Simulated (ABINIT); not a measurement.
# GaP (F-43m): G0W0 with ABINIT, start to end, part 3 of 3

Wanted: ground state, empty states, screening and self-energy for GaP (F-43m).

ABINIT 10.8.3; PBE and many-body steps on it, plane waves. Known limits of the many-body steps: not at the basis limit; no spin-orbit coupling; coarse k mesh.

So far. Step 4 (Empty states on the mesh, 4×4×4 mesh, 320 bands): On this mesh the gap is 1.652 eV. Step 5 (Screening, 4×4×4 mesh, 312 bands, screening to 359.2 eV): Local fields lower ε∞ by 8 %. On a Γ-centred mesh this coarse the value itself is usually too large, while a short band sum pulls it down.

## 6. Self-energy, 4×4×4 mesh, 312 bands, screening to 359.2 eV

The self-energy is evaluated for the states that the input lists, and the levels follow from it, in one-shot runs by the linearised quasiparticle equation.

This step: G0W0 on PBE, plane waves, norm-conserving pseudopotentials.

run.abi reads:

```
acell 3*1.0 Angstrom
rprim 
  0.000000000000 2.725250000000 2.725250000000
  2.725250000000 0.000000000000 2.725250000000
  2.725250000000 2.725250000000 0.000000000000
ntypat 2
znucl 31 15
natom 2
typat 1 2
xred 
  0.000000000000 0.000000000000 0.000000000000
  0.250000000000 0.250000000000 0.250000000000
pp_dirpath "pseudos"
pseudos "Ga.upf, P.upf"
ecut 45
ngkpt 4 4 4
nshiftk 1
shiftk 0 0 0
kptopt 1
chksymbreak 0
istwfk *1
occopt 1
irdwfk 1
optdriver 4
nband 312
gwcalctyp 0
ecutsigx 45
symsigma 1
nkptgw 3
kptgw 
  0.0000000000 0.0000000000 0.0000000000
  0.5000000000 0.5000000000 0.0000000000
  0.5000000000 0.0000000000 0.0000000000
bdgw 
  11 17
  12 15
  12 16
ecuteps 13.2
irdscr 1
ppmodel 1
indata_prefix "in"
outdata_prefix "out"
tmpdata_prefix "tmp"
```

Run with:

```
$ OMP_NUM_THREADS=1 mpirun -n 8 abinit run.abi > log
```

Numbers of over 12 decimals in the logs are rounded to 6 here.

The log of the run:

```text
.Version 10.8.3 of ABINIT. v10.8.2 released Aug 2026.

 Symmetries : space group F-4 3 m (#216); Bravais cF (face-center cubic)
[... echo of the input left out ...]
== DATASET  1 ==================================================================
-   mpi_nproc: 8, omp_nthreads: 1 (-1 if OMP is not activated)

--- !DatasetInfo
iteration_state: {dtset: 1, }
dimensions: {natom: 2, nkpt: 8, mband: 312, nsppol: 1, nspinor: 1, nspden: 1, mpw: 3972, }
cutoff_energies: {ecut:  45.0, pawecutdg:  -1.0, }
electrons: {nelect:   2.60000000E+01, charge:   0.00000000E+00, occopt:   1.00000000E+00, tsmear:   1.00000000E-02, }

 SIGMA: Calculation of the GW corrections

 Based on a program developped by R.W. Godby, V. Olevano, G. Onida, and L. Reining.
 Incorporated in ABINIT by V. Olevano, G.-M. Rignanese, and M. Torrent.
.Using double precision arithmetic ; gwpc =  8

[... cell and pseudopotentials left out ...]
--------------------------------------------------------------------------------

 ==== K-mesh for the wavefunctions ====
 Number of points in the irreducible wedge :     8
[... list of points left out ...]
 Together with 24 symmetry operations and time-reversal symmetry
 yields    64 points in the full Brillouin Zone.

 ==== Q-mesh for screening function ====
 Number of points in the irreducible wedge :     8
[... list of points left out ...]
 Together with 24 symmetry operations and time-reversal symmetry
 yields    64 points in the full Brillouin Zone.

 vcoul_init : cutoff-mode = AUXILIARY_FUNCTION
 q-points for optical limit:   1
     1)      0.000010    0.000020    0.000030
 setmesh: FFT mesh size selected  =    45x   45x   45
          total number of points  =        91125

 Number of electrons calculated from density =   26.0000; Expected =   26.0000
 average of density, n =  0.095176
 r_s =    1.3587
 omega_plasma =   29.7591 [eV]

 === KS Band Gaps ===
  >>>> For spin  1
   Minimum direct gap =   1.8094 [eV], located at k-point      :   0.0000  0.0000  0.0000
   Fundamental gap    =   1.6525 [eV], Top of valence bands at :   0.0000  0.0000  0.0000
                                       Bottom of conduction at :   0.5000  0.5000  0.0000
 SIGMA fundamental parameters:
 PLASMON POLE MODEL  1
 number of plane-waves for SigmaX                 3839
 number of plane-waves for SigmaC and W            609
 number of plane-waves for wavefunctions          3839
 number of bands                                   312
 number of independent spin polarizations            1
 number of spinorial components                      1
 number of k-points in IBZ                           8
 number of q-points in IBZ                           8
 number of symmetry operations                      24
 number of k-points in BZ                           64
 number of q-points in BZ                           64
 number of frequencies for dSigma/dE                 9
 frequency step for dSigma/dE [eV]                0.25
 number of omega for Sigma on real axis              0
 max omega for Sigma on real axis  [eV]           0.00
 zcut for avoiding poles [eV]                     0.10

 EPSILON^-1 parameters (SCR file):
 dimension of the eps^-1 matrix on file            609
 dimension of the eps^-1 matrix used               609
 number of plane-waves for wavefunctions          3839
 number of bands                                   312
 number of q-points in IBZ                           8
 number of frequencies                               2
 number of real frequencies                          1
 number of imag frequencies                          1

 matrix elements of self-energy operator (all in [eV])

 Perturbative Calculation

--- !SelfEnergy_ee
iteration_state: {dtset: 1, }
kpoint     : [   0.000,    0.000,    0.000, ]
spin       : 1
KS_gap     :    1.809
QP_gap     :    2.635
Delta_QP_KS:    0.826
data: !SigmaeeData |
     Band     E0 <VxcDFT>   SigX SigC(E0)      Z dSigC/dE  Sig(E)    E-E0       E
       11   5.227 -13.290 -15.271   0.950   0.783  -0.277 -14.098  -0.808   4.420
       12   5.227 -13.290 -15.271   0.950   0.783  -0.277 -14.098  -0.808   4.420
       13   5.227 -13.290 -15.271   0.950   0.783  -0.277 -14.098  -0.808   4.420
       14   7.037 -12.704  -8.093  -4.588   0.790  -0.266 -12.686   0.018   7.055
       15   9.112 -11.361  -6.717  -4.499   0.796  -0.256 -11.246   0.115   9.227
       16   9.112 -11.361  -6.717  -4.499   0.796  -0.256 -11.246   0.115   9.227
       17   9.112 -11.361  -6.717  -4.499   0.796  -0.256 -11.246   0.115   9.227

--- !SelfEnergy_ee
iteration_state: {dtset: 1, }
kpoint     : [   0.500,    0.500,    0.000, ]
spin       : 1
KS_gap     :    4.338
QP_gap     :    5.068
Delta_QP_KS:    0.731
data: !SigmaeeData |
     Band     E0 <VxcDFT>   SigX SigC(E0)      Z dSigC/dE  Sig(E)    E-E0       E
       12   2.542 -11.795 -14.741   1.801   0.775  -0.291 -12.682  -0.887   1.655
       13   2.542 -11.795 -14.741   1.801   0.775  -0.291 -12.682  -0.887   1.655
       14   6.880  -9.776  -5.923  -4.046   0.809  -0.237  -9.932  -0.156   6.724
       15   7.048 -10.956  -6.909  -4.110   0.802  -0.248 -11.007  -0.051   6.997

--- !SelfEnergy_ee
iteration_state: {dtset: 1, }
kpoint     : [   0.500,    0.000,    0.000, ]
spin       : 1
KS_gap     :    2.783
QP_gap     :    3.624
Delta_QP_KS:    0.841
data: !SigmaeeData |
     Band     E0 <VxcDFT>   SigX SigC(E0)      Z dSigC/dE  Sig(E)    E-E0       E
       12   4.108 -12.662 -15.031   1.300   0.781  -0.280 -13.498  -0.836   3.272
       13   4.108 -12.662 -15.031   1.300   0.781  -0.280 -13.498  -0.836   3.272
       14   6.891 -11.926  -7.677  -4.242   0.797  -0.255 -11.921   0.005   6.896
       15   9.943 -11.019  -6.195  -4.714   0.795  -0.258 -10.932   0.088  10.030
       16   9.943 -11.019  -6.195  -4.714   0.795  -0.258 -10.932   0.088  10.030

== END DATASET(S) ==============================================================
================================================================================

 -outvars: echo values of variables after computation  --------
           etotal      0.0000000000E+00
            nband         312
             nkpt           8
          spgroup         216
 [... the other variables as echoed above ...]

 Calculation completed.
```

It took 2 min on 8 MPI ranks of Arm Neoverse V1, shared host; peak memory 4.2 GiB; 16 min of CPU time.

This step gave:

- G0W0 gap on the points computed: 2.304 eV
- starting gap on the mesh: 1.652 eV
- k of the valence top: 0, 0, 0
- k of the conduction bottom: 0.5, 0.5, 0
- Z at the valence top: 0.783
- Z at the conduction bottom: 0.809
- least direct G0W0 gap on the computed points: 2.635 eV

The gap on the mesh goes from 1.65 eV to 2.30 eV, a correction of +0.65 eV.

Limits: finite bands, cutoff and mesh; no spin-orbit coupling; coarse k mesh. v1 is the top filled band, c1 the lowest empty one. The levels before and after the correction (eV, zero at the valence-band top of each column):

```
           conduction bottom  valence top
Kohn-Sham               1.65         0.00
     G0W0               2.30         0.00
```

```
                       level  energy (eV)
Kohn-Sham            Γ v3-v1        0.000
Kohn-Sham               Γ c1        1.809
Kohn-Sham            Γ c2-c4        3.885
Kohn-Sham  (0.5 0.5 0) v2-v1       -2.685
Kohn-Sham     (0.5 0.5 0) c1        1.652
Kohn-Sham     (0.5 0.5 0) c2        1.820
     G0W0            Γ v3-v1        0.000
     G0W0               Γ c1        2.635
     G0W0            Γ c2-c4        4.807
     G0W0  (0.5 0.5 0) v2-v1       -2.765
     G0W0     (0.5 0.5 0) c1        2.304
     G0W0     (0.5 0.5 0) c2        2.577
```

## 7. Where the time went

Times are wall times on 8 MPI ranks of Arm Neoverse V1, shared host, good to a factor of about two.

```
                          step     time  share  memory (GiB)
                  ground state     10 s    3 %          0.61
bands along the symmetry lines     13 s    3 %          0.56
      empty states on the mesh     56 s   14 %           7.1
                     screening  3.3 min   50 %           3.4
                   self-energy    2 min   30 %           4.2
```

## 8. What came out

| Item | Value |
| --- | --- |
| PBE gap | 1.59 eV, indirect |
| G0W0 gap on the mesh | 2.30 eV |
| G0W0 gap over the zone (rigid shift) | 2.24 eV |
| GW settings | 4×4×4 mesh, 312 bands, screening to 359.2 eV, Godby-Needs plasmon pole |
| known limits | not at the basis limit; no spin-orbit coupling; coarse k mesh |

What this shows: G0W0 moves the gap on the mesh from 1.65 eV to 2.30 eV (+0.65 eV), with Z of 0.78 and 0.81 at the edges. The mesh misses the band edges by 0.06 eV in all; a rigid shift gives 2.24 eV for the zone. Local fields lower the RPA ε∞ on this mesh from 19.73 to 18.16; a Γ-centred mesh this coarse tends to raise both, most where the direct gap is narrow, while a short band sum lowers them. Only 3 of the mesh's irreducible points were corrected, so a valley elsewhere could overtake. The dearest step here is «screening». Against experiment, by G0W0@PBE: the gap of 2.24 eV lies −0.01 eV from the measured 2.25 ± 0.04 eV (indirect, 300 K, on Si, 2020). The calculation has static nuclei and no excitons; a measured gap holds zero-point and thermal motion, which mostly lowers it. Bands and cutoff are finite, so the gap is not at the basis limit. The miss can reach some tenths of an eV and take either sign; the mesh is an error of its own. In the G0W0 run levels were corrected at 3 k points alone, so a gap called «on the mesh» is the least over those, and an edge elsewhere would be missed. A denser mesh or path gives a starting gap of 1.59 eV: the GW mesh misses a band edge, so its gaps are not the fundamental one. The 4×4×4 mesh is coarse for this cell, which bears on the long-range parts of exchange and screening. The many-body steps are scalar-relativistic: spin-orbit coupling is not in them.

[Paths, hosts, dates, memory and timing lines, banners, echoed tables and standing remarks are left out of the program output.]

[Logs are printed without paths, hosts, clocks, repeated set-up lines and the standing remarks that a program may print on its own settings, such as how far it seeks lower states.]

[Runs of the session that timed out or met a known fault of the program may be left out.]

[Hosts, paths, dates, database ids (printed as entryN), source tags and the programs' standing remarks are cut or masked in the printed files.]

[G0W0 gaps are taken among the corrected bands and points alone; a level outside them can change the order at an edge.]

[Where the unnamed code stands beside ABINIT at settings called matched, ABINIT's density can come from a denser mesh and the files from another edition; pairs whose starting gaps differed by over 0.03 eV were left out, so agreement reads better than it is.]
